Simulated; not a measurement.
# Magnetic state of NiC2S2N2 from several starts

Does NiC2S2N2 prefer parallel or opposed moments?

Method: PBEsol with U = 6 eV on Ni d; plane-wave spin-polarised DFT, collinear, default PAW files, self-consistent single point.

### 1. The structure

It takes space group C2/m (No. 12, monoclinic). Conventional cell: a = 10.507 Å, b = 3.619 Å, c = 6.163 Å, α = 90.00°, β = 107.51°, γ = 90.00°. Nearest to Ni lie 2 N at 1.98 Å and 4 S at 2.48 Å. C has 1 N at 1.19 Å and 1 S at 1.59 Å nearest. Nearest to S lie 1 C at 1.59 Å and 2 Ni at 2.48 Å. Nearest to N lie 1 C at 1.19 Å and 1 Ni at 1.98 Å. Farther neighbours and most contacts between anions are not listed.

### 2. Start 1: ferro +

The density is converged from the given moments; the state reached depends on that start.

All moments start parallel, the simplest order.

Input file input.yaml:

```yaml
crystal:
  lattice:
    - [5.2535, -1.809445, 0.0]
    - [5.2535, 1.809445, 0.0]
    - [-1.8540286848, 0.0, 5.8770086257]
  atoms:
    - { symbol: Ni, position: [0.0, 0.0, 0.0], spin: 2.0 }
    - { symbol: C, position: [0.7633, 0.7633, 0.2086] }
    - { symbol: C, position: [0.2367, 0.2367, 0.7914] }
    - { symbol: S, position: [0.6222, 0.6222, 0.2543] }
    - { symbol: S, position: [0.3778, 0.3778, 0.7457] }
    - { symbol: "N", position: [0.8675, 0.8675, 0.1699] }
    - { symbol: "N", position: [0.1325, 0.1325, 0.8301] }
magnetization:
  spin_polarized: true
kpoints:
  mp_grid: { grid: [10, 10, 6] }
hamiltonian:
  xc: pbesol
  hubbard:
    sites: [{ species: Ni, l: d, u_eff: 6.0 }]
    projectors: ortho-atomic
scf:
  occupations: { method: fermi_dirac, width: 0.1 }
checkpoint:
  write: ground.run
  compress: false
  write_wavefunctions: false
  write_every: 100000
```

Started as:

```bash
$ dft run input.yaml --threads 4 --pin off --max-ram 15360MiB --backend cpu --events-out ev --progress --plain --runs-dir out
```

Numbers of over 12 decimals in the logs are rounded to 6 here.

The program printed:

```text
Engine: dft, aarch64-unknown-linux-gnu
Pseudopotentials: kind: paw
Pseudopotential: Ni, paw, valence charge 18, recommended cutoff 420 eV (normal), Ni.paw
Pseudopotential: C, paw, valence charge 4, recommended cutoff 420 eV (normal), C.paw
Pseudopotential: S, paw, valence charge 6, recommended cutoff 420 eV (normal), S.paw
Pseudopotential: N, paw, valence charge 5, recommended cutoff 420 eV (normal), N.paw
Functional definition: PBEsol
  exchange = pbesol_x
  correlation = pbesol_c
Crystal: 7 atoms, lattice volume = 111.733 Å³
Basis set: ecut = 420 eV, 2179 PW (Γ)
Bands: 32, of which v1, the nominal top of the filled ones, is band 24 counted from 1 (23 counted from 0)
Symmetry: 4 space group operations
Space group: C2/m (ITA 12), of the structure as read, at distance tolerance 4.8e-5 Å
Magnetic group: BNS 12.58 (UNI 65), of the structure as read, at distance tolerance 4.8e-5 Å
k-points: 172 of 600
Non-local potential: Ni, projectors of the file, l = 0: 3, l = 1: 2, l = 2: 3, l = 3: 1
Non-local potential: C, projectors of the file, l = 0: 2, l = 1: 2, l = 2: 1
Non-local potential: S, projectors of the file, l = 0: 2, l = 1: 2, l = 2: 2
Non-local potential: N, projectors of the file, l = 0: 2, l = 1: 2, l = 2: 1
PAW form: soft (Blöchl's): semilocal exchange-correlation on the pseudo side does not see the compensation charge
PAW frozen core: Ni, regenerated for the run's functional, and the local potential with it (the file was generated under x = pbe(κ = 0.804, μ = 0.219515), c = pbe(β = 0.066725))
PAW frozen core: C, regenerated for the run's functional, and the local potential with it (the file was generated under x = pbe(κ = 0.804, μ = 0.219515), c = pbe(β = 0.066725))
PAW frozen core: S, regenerated for the run's functional, and the local potential with it (the file was generated under x = pbe(κ = 0.804, μ = 0.219515), c = pbe(β = 0.066725))
PAW frozen core: N, regenerated for the run's functional, and the local potential with it (the file was generated under x = pbe(κ = 0.804, μ = 0.219515), c = pbe(β = 0.066725))
PAW one-centre angular grid: Ni, 590 points (default); XC on 64 Gauss nodes
PAW one-centre angular grid: C, 110 points (default); XC on 64 Gauss nodes
PAW one-centre angular grid: S, 110 points (default); XC on 64 Gauss nodes
PAW one-centre angular grid: N, 110 points (default); XC on 64 Gauss nodes
Initial density: superposition of atomic densities (chi_scale 0.1, normalization cell, long waves kept (reshape's long-wave potential 0.20 eV rms))
Starting moments: Σ|m| = 2 μB on 1 of 7 sites
Initial wavefunctions: pseudopotential atomic-orbital guess
Functional: x = pbesol(κ = 0.804, μ = 0.123457), c = pbesol(β = 0.046)
SCF iter   1: F=—  HF=-8830.730078 eV  |F-HF|=—  |Δ(HF+E_count)|=         —  Δρ=2.01e-1 (↑5.03e-2 ↓2.01e-1)  dr2=6.27e1  dr2_m=6.97e0  M=0.203 μB ∫|m|=0.249 μB  β_m=0.30  ethr=3.10e-3  ⟨swp⟩=6.6  Hψ=53100  notcnv=0
preconditioner: auto → Kerker (q_TF=auto, 2.370 Å⁻¹)  [metal: Δε(μ)=0.001 eV  Ē_g=12.628 eV  σ=0.100 eV  W_gap=0.00  n_scr=24 (ndim 8)  ℏωp=22.2 eV  f_vac=0.062  D(μ)=3.68/eV (n_scr^D=26)]
spin=Collinear: Kerker preconditioning applied to the charge; magnetization (m = ρ↑ − ρ↓) channel mixes plain (no charge-response kernel on spin).
SCF iter   2: F=—  HF=-8822.135957 eV  |F-HF|=—  |Δ(HF+E_count)|=    8.59e0  Δρ=3.87e-2 (↑3.62e-2 ↓3.87e-2)  dr2=5.16e0  dr2_m=3.53e-1  M=1.714 μB ∫|m|=1.761 μB  β_m=0.30  ethr=3.10e-3  ⟨swp⟩=3.4  Hψ=29251  notcnv=0  defer=826
SCF iter   3: F=—  HF=-8821.389777 eV  |F-HF|=—  |Δ(HF+E_count)|=   7.46e-1  Δρ=3.12e-2 (↑2.19e-2 ↓3.12e-2)  dr2=3.67e0  dr2_m=2.06e-1  M=1.744 μB ∫|m|=1.801 μB  β_m=0.30  ethr=3.10e-3  ⟨swp⟩=2.2  Hψ=21315  notcnv=0  defer=815
SCF iter   4: F=—  HF=-8820.711709 eV  |F-HF|=—  |Δ(HF+E_count)|=   6.78e-1  Δρ=3.46e-2 (↑1.19e-2 ↓3.46e-2)  dr2=1.26e0  dr2_m=2.95e-1  M=1.977 μB ∫|m|=2.055 μB  β_m=1.00  ethr=3.10e-3  ⟨swp⟩=2.9  Hψ=21801  notcnv=0  defer=810
SCF iter   5: F=—  HF=-8820.948802 eV  |F-HF|=—  |Δ(HF+E_count)|=   2.37e-1  Δρ=1.03e-2 (↑8.33e-3 ↓1.03e-2)  dr2=3.67e-1  dr2_m=2.60e-3  M=1.991 μB ∫|m|=2.112 μB  β_m=1.00  ethr=2.63e-3  ⟨swp⟩=2.1  Hψ=15929  notcnv=0  defer=796
SCF iter   6: F=—  HF=-8821.110185 eV  |F-HF|=—  |Δ(HF+E_count)|=   1.61e-1  Δρ=9.57e-3 (↑5.08e-3 ↓9.57e-3)  dr2=1.54e-1  dr2_m=7.17e-3  M=1.987 μB ∫|m|=2.113 μB  β_m=0.30  ethr=7.64e-4  ⟨swp⟩=2.0  Hψ=18091  notcnv=0  defer=797
Mixer restart at iter 6: flushing history
spin-set hold released at iteration 6 (site moments contracting): the magnetisation degrees of freedom join the quasi-Newton model from the next iteration; the mixer history was flushed
SCF iter   7: F=—  HF=-8821.239995 eV  |F-HF|=—  |Δ(HF+E_count)|=   1.30e-1  Δρ=4.76e-3 (↑1.98e-3 ↓4.76e-3)  dr2=3.84e-2  dr2_m=7.53e-3  M=1.996 μB ∫|m|=2.128 μB  β_m=0.45  ethr=3.21e-4  ⟨swp⟩=2.0  Hψ=18269  notcnv=0  defer=797
SCF iter   8: F=—  HF=-8821.375330 eV  |F-HF|=—  |Δ(HF+E_count)|=   1.35e-1  Δρ=4.42e-3 (↑3.50e-3 ↓4.42e-3)  dr2=2.12e-2  dr2_m=1.27e-2  M=1.998 μB ∫|m|=2.129 μB  β_m=0.46  ethr=7.99e-5  ⟨swp⟩=2.0  Hψ=19884  notcnv=0  defer=797
SCF iter   9: F=—  HF=-8821.489521 eV  |F-HF|=—  |Δ(HF+E_count)|=   1.14e-1  Δρ=8.09e-3 (↑7.27e-4 ↓8.09e-3)  dr2=7.76e-2  dr2_m=1.68e-2  M=2.000 μB ∫|m|=2.127 μB  β_m=0.73  ethr=4.42e-5  ⟨swp⟩=2.1  Hψ=18286  notcnv=0  defer=798
[...]
SCF iter  15: F=—  HF=-8821.507387 eV  |F-HF|=—  |Δ(HF+E_count)|=   6.31e-6  Δρ=3.87e-5 (↑9.52e-6 ↓3.87e-5)  dr2=3.06e-6  dr2_m=2.97e-7  M=2.000 μB ∫|m|=2.106 μB  β_m=0.98  ethr=2.98e-8  ⟨swp⟩=2.0  Hψ=15673  notcnv=0  defer=796
SCF iter  16: F=—  HF=-8821.507388 eV  |F-HF|=—  |Δ(HF+E_count)|=   1.30e-6  Δρ=2.20e-5 (↑8.66e-6 ↓2.20e-5)  dr2=8.34e-7  dr2_m=6.04e-8  M=2.000 μB ∫|m|=2.106 μB  β_m=0.96  ethr=6.37e-9  ⟨swp⟩=2.2  Hψ=14989  notcnv=0  defer=796
iter 17 met the thresholds in force, and the SCF goes on: an eigenvalue changes by 1.45 meV, over its tolerance of 0.50 meV (output.eigenvalues, Limitations)
SCF iter  17: F=-8821.507388 eV  HF=-8821.507388 eV  |F-HF|=2.24e-8  |Δ(HF+E_count)|=   1.25e-7  Δρ=5.14e-6 (↑4.63e-6 ↓5.14e-6)  dr2=4.30e-8  dr2_m=5.31e-9  M=2.000 μB ∫|m|=2.106 μB  β_m=0.98  ethr=2.08e-10  ⟨swp⟩=8.9  Hψ=48306  notcnv=0
SCF iter  18: F=-8821.507389 eV  HF=-8821.507389 eV  |F-HF|=1.20e-8  |Δ(HF+E_count)|=   8.40e-8  Δρ=2.68e-6 (↑8.26e-7 ↓2.68e-6)  dr2=8.56e-9  dr2_m=1.66e-9  M=2.000 μB ∫|m|=2.106 μB  ethr=8.95e-11  ⟨swp⟩=1.1  Hψ=30929  notcnv=0
SCF 1 converged in 18 iterations: F = -8821.507389 eV  dr2 = 8.56e-9
  greatest PAW one-centre occupation: 1.002 electrons in one spin orbital (limit 2), on the Ni atom at site 0 (counted from 0), in its partial waves of l = 1
Symmetry: 2 space group operations
k-points: 304 of 600
Initial density: read from a saved state, or passed on in memory by an earlier SCF of this step, an earlier step, the calling program or the single point that the run made first
Starting moments: Σ|m| = 2 μB on 1 of 7 sites; this step starts from the density that it was given
Initial wavefunctions: those read from a saved state, or passed on in memory by an earlier step or the calling program
iter 1 solved again at ethr=1.78e-11 eV; its pass at ethr=2.08e-6 eV (dr2=8.54e-9 eV) is discarded
SCF iter   1: F=—  HF=-8821.507389 eV  |F-HF|=—  |Δ(HF+E_count)|=         —  Δρ=2.68e-6 (↑8.19e-7 ↓2.68e-6)  dr2=8.54e-9  dr2_m=1.66e-9  M=2.000 μB ∫|m|=2.106 μB  ethr=1.78e-11  ⟨swp⟩=1.0  Hψ=95716  notcnv=0
preconditioner: auto → Resta (q_TF=auto, 2.370 Å⁻¹)  ε∞=4.7  [insulator: Δε(μ)=1.518 eV  Ē_g=11.564 eV  σ=0.100 eV  W_gap=1.00  n_scr=24 (ndim 8)  ℏωp=22.2 eV  f_vac=0.105  D(μ)=0.00/eV (n_scr^D=0)  ε∞_Penn≈4.7]
spin=Collinear: Resta preconditioning applied to the charge; magnetization (m = ρ↑ − ρ↓) channel mixes plain (no charge-response kernel on spin).
SCF iter   2: F=—  HF=-8821.503489 eV  |F-HF|=—  |Δ(HF+E_count)|=   3.90e-3  Δρ=2.89e-3 (↑1.07e-3 ↓2.89e-3)  dr2=1.53e-2  dr2_m=9.40e-4  M=2.000 μB ∫|m|=2.103 μB  ethr=2.08e-6  ⟨swp⟩=1.0  Hψ=83387  notcnv=0
SCF iter   3: F=—  HF=-8821.507306 eV  |F-HF|=—  |Δ(HF+E_count)|=   3.82e-3  Δρ=9.14e-5 (↑3.27e-5 ↓9.14e-5)  dr2=6.62e-6  dr2_m=2.05e-6  M=2.000 μB ∫|m|=2.106 μB  ethr=2.08e-6  ⟨swp⟩=1.0  Hψ=43372  notcnv=0
SCF iter   4: F=-8821.507389 eV  HF=-8821.507389 eV  |F-HF|=5.31e-9  |Δ(HF+E_count)|=   8.29e-5  Δρ=2.13e-6 (↑6.01e-7 ↓2.13e-6)  dr2=6.94e-9  dr2_m=1.09e-9  M=2.000 μB ∫|m|=2.106 μB  ethr=2.08e-10  ⟨swp⟩=1.5  Hψ=41651  notcnv=0
SCF 2 converged in 4 iterations: F = -8821.507389 eV  dr2 = 6.94e-9
an SCF along what the orbitals of the run's state read of its open shells (or to have them read: on a GPU, or by another smearing), with 2 of the crystal's symmetry operations given up (304 k-points in place of 172), reached no lower state that the run goes on to. This is no proof of a minimum
SCF converged after 18 iterations
an eigenvalue changed by more than its tolerance at an iteration that met the thresholds in force, so the SCF went on 1 time: the last check found none over its tolerance
Magnetization: 1.9999 μB (24.9999 up, 23.0001 down)
Absolute magnetization: 2.1049 μB (∫|ρ↑−ρ↓|, with the PAW one-centre terms)
Spin contamination: 0.0078 ħ² per cell (⟨S²⟩ above its minimum at these occupations)
Per-site moments (μB) at R_I (Å): [(1.506338, 0.815819), (-0.00156843, 0.490275), (-0.00156843, 0.490275), (0.041341, 0.655922), (0.041341, 0.655922), (0.041502, 0.490275), (0.041502, 0.490275)]
Free energy (F): -8821.507389 eV
Harris-Foulkes:  -8821.507389 eV  (|F-HF|=1.20e-8)
Internal energy: -8821.507240 eV  (E = F + TS)
E sigma→0 (E₀):  -8821.507314 eV
Entropy (-TS):   -0.000148 eV (-0.021 meV/atom)
Fermi energy:    4.664905 eV
--- Per-component energies (eV) ---
  E_band       = -662.789417
  E_kinetic    = 922.824300
  E_local      = -7399.144635  (includes V_loc(G=0)·N_el)
  E_nonlocal   = 848.884644
  E_hartree    = 3057.682189
  E_xc         = -482.133809
  E_vxc        = -542.363262  (∫ρ·V_xc dr)
  E_hubbard    = 1.369120  (on-site DFT+U / exact-exchange correction)
  E_vhub       = -22.544670  (the Hubbard potential's part of the band-sum identity)
  E_paw        = -3200.333064  (= ΣΔE_a)
  E_vpaw       = -585.812797  (= ΣTr[D̂ρ^β])
  E_aug_tail   = 0.000700  (compensation charges beyond the density's cutoff)
  E_ewald      = -2571.076272
  E_core_change = 0.419586  (= ΣΔE_core)
  E_smearing   = -0.000148  (= −TS)
  E_closure    = -0.000000  (closes the sum)
  Σ components = -8821.507389   (vs F -8821.507389, Δ=0.00e0)
Occupation matrices written to <dir>
```

Run time: 2.2 min. Hardware: 4 threads of Arm Neoverse V1, shared host; peak memory 4.7 GiB; 8.6 min of CPU time.

Site moment by atom:

| atom | site moment (μB) |
| --- | --- |
| Ni1 | 1.51 |
| C2 | 0.00 |
| C3 | 0.00 |
| S4 | 0.04 |
| S5 | 0.04 |
| N6 | 0.04 |
| N7 | 0.04 |

The run ends ferromagnetic, with moments up to 1.51 μB.

### 3. Run 2 (antiferro q=(0,1/2,0) +−)

Wavevectors q are in fractions of the reciprocal vectors of the first cell as typed.

Opposed moments come next; the k mesh has the same density, so that energies compare.

To compare like with like, the orbital state of the lowest run so far is carried over.

The cell is doubled to 14 atoms to hold this order.

Input file input.yaml:

```yaml
crystal:
  lattice:
    - [5.2535, -1.809445, 0.0]
    - [10.507, 3.61889, 0.0]
    - [-1.8540286848, 0.0, 5.8770086257]
  atoms:
    - { symbol: Ni, position: [0.0, 0.0, 0.0], spin: 2.0 }
    - { symbol: Ni, position: [0.0, 0.5, 0.0], spin: -2.0 }
    - { symbol: C, position: [0.7633, 0.38165, 0.2086] }
    - { symbol: C, position: [0.7633, 0.88165, 0.2086] }
    - { symbol: C, position: [0.2367, 0.11835, 0.7914] }
    - { symbol: C, position: [0.2367, 0.61835, 0.7914] }
    - { symbol: S, position: [0.6222, 0.3111, 0.2543] }
    - { symbol: S, position: [0.6222, 0.8111, 0.2543] }
    - { symbol: S, position: [0.3778, 0.1889, 0.7457] }
    - { symbol: S, position: [0.3778, 0.6889, 0.7457] }
    - { symbol: "N", position: [0.8675, 0.43375, 0.1699] }
    - { symbol: "N", position: [0.8675, 0.93375, 0.1699] }
    - { symbol: "N", position: [0.1325, 0.06625, 0.8301] }
    - { symbol: "N", position: [0.1325, 0.56625, 0.8301] }
magnetization:
  spin_polarized: true
kpoints:
  mp_grid: { grid: [10, 5, 6] }
hamiltonian:
  xc: pbesol
  hubbard:
    occupation_matrices:
      a0_more:
        matrix:
          - [0.9933, 0.0007, 0.0, 0.0038, 0.0]
          - [0.0007, 0.9927, 0.0, -0.0032, 0.0]
          - [0.0, 0.0, 0.9923, 0.0, -0.002]
          - [0.0038, -0.0032, 0.0, 0.9891, 0.0]
          - [0.0, 0.0, -0.002, 0.0, 0.9921]
      a0_less:
        matrix:
          - [0.9842, 0.0451, 0.0, 0.0405, 0.0]
          - [0.0451, 0.5304, 0.0, -0.3659, 0.0]
          - [0.0, 0.0, 0.4691, 0.0, 0.3168]
          - [0.0405, -0.3659, 0.0, 0.6968, 0.0]
          - [0.0, 0.0, 0.3168, 0.0, 0.7877]
    sites:
      - { site: 0, l: d, u_eff: 6.0, starting_ns: [{ spin: up, occupation_matrix: a0_more }, { spin: down, occupation_matrix: a0_less }] }
      - { site: 1, l: d, u_eff: 6.0, starting_ns: [{ spin: up, occupation_matrix: a0_less }, { spin: down, occupation_matrix: a0_more }] }
    projectors: ortho-atomic
scf:
  occupations: { method: fermi_dirac, width: 0.1 }
  lower_state_search: "off"
checkpoint:
  write: ground.run
  compress: false
  write_wavefunctions: false
  write_every: 100000
```

The program printed:

```text
[...]
Crystal: 14 atoms, lattice volume = 223.465 Å³
Basis set: ecut = 420 eV, 4375 PW (Γ)
Bands: 64, of which v1, the nominal top of the filled ones, is band 48 counted from 1 (47 counted from 0)
Symmetry: 2 space group operations
[...]
k-points: 152 of 300
[...]
Starting moments: Σ|m| = 4 μB on 2 of 14 sites
Starting magnetic order: antiferromagnet; a translation exchanges its spin sublattices: spin-degenerate at every k-point
[...]
the translation (0, 0.5, 0) carries every atom to within crystal.symmetry.tolerance of an atom of its element with the starting moment reversed, but both spin channels are solved: the dense FFT box has an odd point count along it
SCF iter   1: F=—  HF=-17659.742546 eV  |F-HF|=—  |Δ(HF+E_count)|=         —  Δρ=1.43e-1 (↑1.43e-1 ↓1.43e-1)  dr2=1.21e2  dr2_m=1.31e1  M=0.000 μB ∫|m|=0.593 μB  β_m=0.30  ethr=3.10e-3  ⟨swp⟩=5.7  Hψ=82385  notcnv=0  defer=815
[...]
SCF iter  16: F=—  HF=-17642.998112 eV  |F-HF|=—  |Δ(HF+E_count)|=   6.48e-4  Δρ=7.18e-4 (↑7.18e-4 ↓7.18e-4)  dr2=4.19e-3  dr2_m=4.18e-5  M=0.000 μB ∫|m|=3.800 μB  β_m=0.30  ethr=1.30e-7  ⟨swp⟩=1.6  Hψ=17834  notcnv=0  defer=1940
[...]
spin-set hold released at iteration 16 (site moments' squared step at or under half its running peak, from the soft ceiling on): the magnetisation degrees of freedom join the quasi-Newton model from the next iteration; the mixer history was flushed
SCF iter  17: F=—  HF=-17642.997966 eV  |F-HF|=—  |Δ(HF+E_count)|=   1.46e-4  Δρ=2.10e-4 (↑2.10e-4 ↓2.10e-4)  dr2=2.91e-4  dr2_m=3.57e-6  M=-0.000 μB ∫|m|=3.797 μB  β_m=0.35  ethr=1.30e-7  ⟨swp⟩=2.2  Hψ=32798  notcnv=0  defer=1940
[...]
SCF iter  27: F=-17642.998320 eV  HF=-17642.998320 eV  |F-HF|=2.55e-9  |Δ(HF+E_count)|=   2.19e-8  Δρ=1.07e-6 (↑9.99e-7 ↓1.07e-6)  dr2=4.44e-9  dr2_m=6.16e-10  M=0.000 μB ∫|m|=3.799 μB  ethr=1.04e-10  ⟨swp⟩=2.0  Hψ=35264  notcnv=0
SCF 1 converged in 27 iterations: F = -17642.998320 eV  dr2 = 4.44e-9
[...]
SCF converged after 27 iterations
Magnetization: 0.0000 μB (48.0000 up, 48.0000 down)
Absolute magnetization: 3.7998 μB (∫|ρ↑−ρ↓|, with the PAW one-centre terms)
[...]
Per-site moments (μB) at R_I (Å): [(1.504372, 0.815819), (-1.504372, 0.815819), (-0.00174488, 0.490275), (0.00174492, 0.490275), (0.00174492, 0.490275), (-0.00174488, 0.490275), (-0.00148148, 0.655922), (0.00148136, 0.655922), (0.00148136, 0.655922), (-0.00148148, 0.655922), (-0.017619, 0.490275), (0.017619, 0.490275), (0.017619, 0.490275), (-0.017619, 0.490275)]
Free energy (F): -17642.998320 eV
[...]
Internal energy: -17642.998060 eV  (E = F + TS)
E sigma→0 (E₀):  -17642.998190 eV
Entropy (-TS):   -0.000260 eV (-0.019 meV/atom)
Fermi energy:    4.653235 eV
[...]
--- Specified on-site occupations, and those of the state reported ---
  electrons in the specified blocks: 16.8554 specified, 16.8482 found
  site 0 (l=d) ↓: largest change of an orbital's occupation 0.0105; electrons 3.4682 specified, 3.4661 found; spectral distance 0.0042
  site 1 (l=d) ↑: largest change of an orbital's occupation 0.0105; electrons 3.4682 specified, 3.4661 found; spectral distance 0.0042
[...]
Occupation matrices written to <dir>
```

Wall time 3.1 min (4 threads); peak memory 3.4 GiB; 12 min of CPU time.

Site moment by atom:

| atom | site moment (μB) |
| --- | --- |
| Ni1 | 1.50 |
| Ni2 | -1.50 |
| C3 | 0.00 |
| C4 | 0.00 |
| C5 | 0.00 |
| C6 | 0.00 |
| S7 | 0.00 |
| S8 | 0.00 |
| S9 | 0.00 |
| S10 | 0.00 |
| N11 | -0.02 |
| N12 | 0.02 |
| N13 | 0.02 |
| N14 | -0.02 |

The run ends antiferromagnetic, with moments up to 1.50 μB, 1.18 meV an atom above the first run in free energy.

### 4. Start 3: antiferro q=(0,1/2,1/2) +−

The density is converged from the given moments; the state reached depends on that start.

The shells start from the occupation matrices of the lowest run so far, in the hope that the orders share one orbital state.

This order needs a doubled cell of 14 atoms.

This run holds the same structure in another cell (c 6.163 → 7.026 Å, α 106.5 → 57.2°, β 106.5 → 68.1°).

input.yaml, the sections that differ from step 3:

```yaml
crystal:
  lattice:
    - [5.2535, -1.809445, 0.0]
    - [10.507, 3.61889, 0.0]
    - [3.3994713152, 1.809445, 5.8770086257]
  atoms:
    - { symbol: Ni, position: [0.0, 0.0, 0.0], spin: 2.0 }
    - { symbol: Ni, position: [0.0, 0.5, 0.0], spin: -2.0 }
    - { symbol: C, position: [0.7633, 0.27735, 0.2086] }
    - { symbol: C, position: [0.7633, 0.77735, 0.2086] }
    - { symbol: C, position: [0.2367, 0.72265, 0.7914] }
    - { symbol: C, position: [0.2367, 0.22265, 0.7914] }
    - { symbol: S, position: [0.6222, 0.18395, 0.2543] }
    - { symbol: S, position: [0.6222, 0.68395, 0.2543] }
    - { symbol: S, position: [0.3778, 0.81605, 0.7457] }
    - { symbol: S, position: [0.3778, 0.31605, 0.7457] }
    - { symbol: "N", position: [0.8675, 0.3488, 0.1699] }
    - { symbol: "N", position: [0.8675, 0.8488, 0.1699] }
    - { symbol: "N", position: [0.1325, 0.6512, 0.8301] }
    - { symbol: "N", position: [0.1325, 0.1512, 0.8301] }
kpoints:
  mp_grid: { grid: [9, 5, 5] }
# magnetization, hamiltonian, scf, checkpoint: as in step 3
```

The program printed:

```text
[...]
Crystal: 14 atoms, lattice volume = 223.465 Å³
Basis set: ecut = 420 eV, 4357 PW (Γ)
Bands: 64, of which v1, the nominal top of the filled ones, is band 48 counted from 1 (47 counted from 0)
Symmetry: 2 space group operations
[...]
k-points: 113 of 225
[...]
Starting moments: Σ|m| = 4 μB on 2 of 14 sites
[...]
Free energy (F): -17642.998136 eV
[...]
Internal energy: -17642.997872 eV  (E = F + TS)
E sigma→0 (E₀):  -17642.998004 eV
Entropy (-TS):   -0.000263 eV (-0.019 meV/atom)
Fermi energy:    4.654896 eV
[...]
--- Specified on-site occupations, and those of the state reported ---
  electrons in the specified blocks: 16.8554 specified, 16.8481 found
[...]
Occupation matrices written to <dir>
[key lines of the parts left out:]
SCF converged after 27 iterations
Magnetization: -0.0000 μB (48.0000 up, 48.0000 down)
```

The job ended after 2.6 min (4 threads; peak memory 2.7 GiB).

Site moment by atom:

| atom | site moment (μB) |
| --- | --- |
| Ni1 | 1.50 |
| Ni2 | -1.50 |
| C3 | 0.00 |
| C4 | 0.00 |
| C5 | 0.00 |
| C6 | 0.00 |
| S7 | 0.00 |
| S8 | 0.00 |
| S9 | 0.00 |
| S10 | 0.00 |
| N11 | -0.02 |
| N12 | 0.02 |
| N13 | -0.02 |
| N14 | 0.02 |

The run ends antiferromagnetic, with moments up to 1.50 μB, 1.19 meV an atom above the first run in free energy.

(Part 1 of 2 ends here.)

[Logs and program files are shortened in this print: banners, set-up blocks, solver, clock and traceback lines can be left out without a mark of their own.]

[Logs are printed without paths, hosts, clocks, repeated set-up lines and the standing remarks that a program may print on its own settings, such as how far it seeks lower states.]

[Hosts, paths, dates, database ids (printed as entryN), source tags and the programs' standing remarks are cut or masked in the printed files.]

[Where a cell is said to come from a database of computed structures, the database is the Materials Project.]
